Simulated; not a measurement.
# Deformation potentials of ZrO2 (P2_1/c) by GW, part 4 of 4

Aim: how the gap of ZrO2 (P2_1/c) follows strain, by a semilocal functional, a hybrid and G0W0.

A semilocal functional, HSE06 and G0W0, plane waves, PAW. Known limits of the many-body steps: not at the basis limit; no spin-orbit coupling.

So far. Step 16 (Biaxial in xy -1.5 %: HSE06): The gap stands +1.55 eV against PBE. Step 17 (Uniaxial along x -4.0 %: PBE): The gap is indirect, with the least direct gap 0.20 eV higher.

### 18. Uniaxial along x -4.0 %: G0W0

This step: G0W0 on PBE, plane waves, PAW; PAW set soft_1.

Contents of input.yaml:

```yaml
crystal:
  lattice:
    - [4.940352, 0.0, 0.0]
    - [0.0, 5.2082, 0.0]
    - [-0.8201621191, 0.0, 5.2463940982]
  atoms:
    - { symbol: Zr, position: [0.2802911668, 0.0426197456, 0.2110182985] }
    - { symbol: Zr, position: [0.7197088332, 0.5426197456, 0.2889817015] }
    - { symbol: Zr, position: [0.7197088332, 0.9573802544, 0.7889817015] }
    - { symbol: Zr, position: [0.2802911668, 0.4573802544, 0.7110182985] }
    - { symbol: O, position: [0.0837641599, 0.3576842701, 0.3251360467] }
    - { symbol: O, position: [0.9162358401, 0.8576842701, 0.1748639533] }
    - { symbol: O, position: [0.9162358401, 0.6423157299, 0.6748639533] }
    - { symbol: O, position: [0.0837641599, 0.1423157299, 0.8251360467] }
    - { symbol: O, position: [0.4387141007, 0.7615495359, 0.4830726308] }
    - { symbol: O, position: [0.5612858993, 0.2615495359, 0.0169273692] }
    - { symbol: O, position: [0.5612858993, 0.2384504641, 0.5169273692] }
    - { symbol: O, position: [0.4387141007, 0.7384504641, 0.9830726308] }
kpoints:
  mp_grid: { grid: [4, 4, 4] }
hamiltonian:
  xc: pbe
  pseudopotentials: { kind: paw, paw: { folder: soft_1 } }
scf:
  occupations: { method: fixed }
gw:
  n_empty_bands: 528
  ecut_chi: 140
  qp_bands: [v4, c4]
  qp_kpoints: band_edges
  screening: { model: contour_deformation }
```

Command:

```console
$ dft run input.yaml --threads 2 --pin off --max-ram 73728MiB --backend cuda --events-out ev --progress --plain --runs-dir out --devices 1 --max-vram 13GiB
```

Numbers of over 12 decimals in the logs are rounded to 6 here.

What it wrote:

```text
GPUs: using 1 of 1 available (devices: 1).
[...]
GPU FFT provider: cuFFT
GPU libraries: cuBLAS 13.8.2, cuFFT 12.4.0, cuSOLVER 12.3.4
Crystal: 12 atoms, lattice volume = 134.992 Å³
Basis set: ecut = 420 eV, 2637 PW (Γ)
Bands: 60, of which v1, the nominal top of the filled ones, is band 48 counted from 1 (47 counted from 0)
Symmetry: 4 space group operations
[...]
k-points: 30 of 64
[...]
0    52     16.0610   -12.1211    -5.1626   -18.3045  0.7905    17.0939    17.0818  root
[...]
27    49     15.5352   -12.3047    -4.7350   -17.9824  0.7967    16.4868    16.4779  root
    27    50     15.5352   -12.3047    -4.7350   -17.9824  0.7967    16.4868    16.4779  root
    27    51     15.8367   -11.1133    -5.4133   -17.5167  0.8002    16.8377    16.8268  root
    27    52     15.8367   -11.1133    -5.4133   -17.5167  0.8002    16.8377    16.8268  root
[key lines of the parts left out:]
SCF converged after 9 iterations
Free energy (F): -21295.867093 eV
Fermi energy:    11.020775 eV
```

The job ended after 73 s (1 × NVIDIA H100 80GB HBM3 (shared by 6 runs) with 2 threads of AMD EPYC 7R13 (Zen 3), shared host; peak memory 3 GiB; 1.7 min of CPU time).

This step gave:

```yaml
bands_summed: 576
rpa_eps_infinity_on_this_mesh_eigenvalues: 4.779, 5.202, 5.331
plane_waves_in_the_screening_matrix: 507
g0w0_gap_on_the_mesh: 5.117 eV
k_of_the_valence_top: 0, 0, 0
k_of_the_conduction_bottom: -0.5, 0, 0
starting_gap_on_the_mesh: 3.684 eV
least_direct_g0w0_gap_on_the_computed_points: 5.323 eV
```

The gap on the mesh goes from 3.68 eV to 5.12 eV, a correction of +1.43 eV. Between the two edge states, bare exchange in place of the xc potential would open the gap by 10.82 eV, and correlation takes back 9.39 eV.

### 19. Uniaxial along x -4.0 %: HSE06

This step: DFT, HSE06, plane waves, PAW; PAW set soft_1.

Edit input.yaml of step 18 so:

```diff
@@ -20,4 +20,15 @@
   mp_grid: { grid: [4, 4, 4] }
+  band_path:
+    path:
+      - [0.0, 0.0, 0.0]
+      - [0.0, 0.5, 0.0]
+      - [0.0, 0.5, 0.5]
+      - [0.0, 0.0, 0.5]
+      - [-0.5, 0.0, 0.5]
+      - [-0.5, 0.5, 0.5]
+      - [-0.5, 0.5, 0.0]
+      - [-0.5, 0.0, 0.0]
+    npoints: 1
 hamiltonian:
-  xc: pbe
+  xc: hse06
   pseudopotentials: { kind: paw, paw: { folder: soft_1 } }
@@ -25,7 +36,8 @@
   occupations: { method: fixed }
-gw:
-  n_empty_bands: 528
-  ecut_chi: 140
-  qp_bands: [v4, c4]
-  qp_kpoints: band_edges
-  screening: { model: contour_deformation }
+  n_extra_bands: 8
+output:
+  eigenvalues: true
+  write_density: true
+  write_potential: true
+  elf: true
+  volumetric_format: npy
```

What it wrote:

```text
[...]
GPUs: using 1 of 1 available (devices: 1).
[...]
GPU FFT provider: cuFFT
GPU libraries: cuBLAS 13.8.2, cuFFT 12.4.0, cuSOLVER 12.3.4
Crystal: 12 atoms, lattice volume = 134.992 Å³
Basis set: ecut = 420 eV, 2637 PW (Γ)
Bands: 56, of which v1, the nominal top of the filled ones, is band 48 counted from 1 (47 counted from 0)
Symmetry: 4 space group operations
[...]
k-points: 30 of 64
[...]
Fermi energy:    9.954915 eV
[...]
--- Band table (eV; the first three rows and the last of 30) ---
  k-point 0: bands = [... 44 lower, 9.1275, 9.6591, 9.8773, 9.9549, 15.4843, 16.5899, 16.6763, 16.6771, ... 4 higher]
  k-point 1: bands = [... 44 lower, 9.2768, 9.5641, 9.7499, 9.8132, 15.7120, 16.2867, 16.5105, 16.7556, ... 4 higher]
  k-point 2: bands = [... 44 lower, 9.1678, 9.1678, 9.6486, 9.6486, 15.9928, 15.9928, 16.5819, 16.5819, ... 4 higher]
  k-point 29: bands = [... 44 lower, 8.8580, 8.8580, 9.3694, 9.3694, 16.0766, 16.0766, 16.5024, 16.5024, ... 4 higher]
[key lines of the parts left out:]
Free energy (F): -21304.631238 eV
```

The job ended after 48 s (1 × NVIDIA H100 80GB HBM3 (shared by 6 runs) with 2 threads; peak memory 1.8 GiB).

This step gave:

```yaml
gap: 5.259 eV
valence_top_at: Γ
conduction_bottom_at: Y_2
least_direct_gap: 5.444 eV
```

The gap stands +1.57 eV against PBE.

### 20. Gaps under strain

Gaps in eV; G0W0 is the start's gap plus the shift on one mesh and one count of bands for all cells.

| strain | PBE | G0W0@PBE | HSE06 | change, PBE | change, G0W0@PBE | change, HSE06 |
| --- | --- | --- | --- | --- | --- | --- |
| unstrained | 3.66 | 5.11 | 5.21 | - | - | - |
| hydrostatic +2.0 % | 3.69 | 5.12 | 5.23 | +0.024 | +0.011 | +0.020 |
| hydrostatic +1.5 % | 3.67 | 5.11 | 5.21 | +0.008 | −0.004 | +0.004 |
| uniaxial along z -1.5 % | 3.73 | 5.18 | 5.28 | +0.063 | +0.071 | +0.072 |
| biaxial in xy -1.5 % | 3.71 | 5.17 | 5.26 | +0.047 | +0.062 | +0.054 |
| uniaxial along x -4.0 % | 3.68 | 5.12 | 5.26 | +0.021 | +0.004 | +0.052 |

### 21. Results

| Item | Value |
| --- | --- |
| unstrained | PBE 3.66, G0W0@PBE 5.11, HSE06 5.21 eV |
| hydrostatic +2.0 % | PBE 3.69, G0W0@PBE 5.12, HSE06 5.23 eV |
| hydrostatic +1.5 % | PBE 3.67, G0W0@PBE 5.11, HSE06 5.21 eV |
| uniaxial along z -1.5 % | PBE 3.73, G0W0@PBE 5.18, HSE06 5.28 eV |
| biaxial in xy -1.5 % | PBE 3.71, G0W0@PBE 5.17, HSE06 5.26 eV |
| uniaxial along x -4.0 % | PBE 3.68, G0W0@PBE 5.12, HSE06 5.26 eV |

**Reading.** Hydrostatic +2.0 %: the G0W0@PBE gap changes by under 0.03 eV, which these settings can't resolve. Hydrostatic +1.5 %: the G0W0@PBE gap changes by under 0.03 eV, which these settings can't resolve. Uniaxial along z -1.5 %: the G0W0@PBE gap changes by +0.07 eV. Biaxial in xy -1.5 %: the G0W0@PBE gap changes by +0.06 eV. The slope for uniaxial z strain is −0.048 eV for each per cent, between uniaxial along z -1.5 % and unstrained. The slope for biaxial xy strain is −0.041 eV for each per cent, between biaxial in xy -1.5 % and unstrained. PBE misses the unstrained G0W0@PBE gap by −1.45 eV but its changes by 0.017 eV at most. HSE06 misses the unstrained G0W0@PBE gap by +0.09 eV but its changes by 0.048 eV at most. Levels are read on the mesh, at the zone's corners and at the band edges found on the unstrained path, so a valley that moves off them is missed. The count of screening plane waves jumps between cells, which leaves noise of a few hundredths of an eV in G0W0. The many-body steps are scalar-relativistic: spin-orbit coupling is not in them.

[Paths, hosts, dates, memory and timing lines, banners, echoed tables and standing remarks are left out of the program output.]

[Logs are printed without paths, hosts, clocks, repeated set-up lines and the standing remarks that a program may print on its own settings, such as how far it seeks lower states.]

[Runs of the session that timed out or met a known fault of the program may be left out.]

[Cells called generated may have been cut or substituted from an entry of the Crystallography Open Database or the Materials Project.]

[Hosts, paths, dates, database ids (printed as entryN), source tags and the programs' standing remarks are cut or masked in the printed files.]
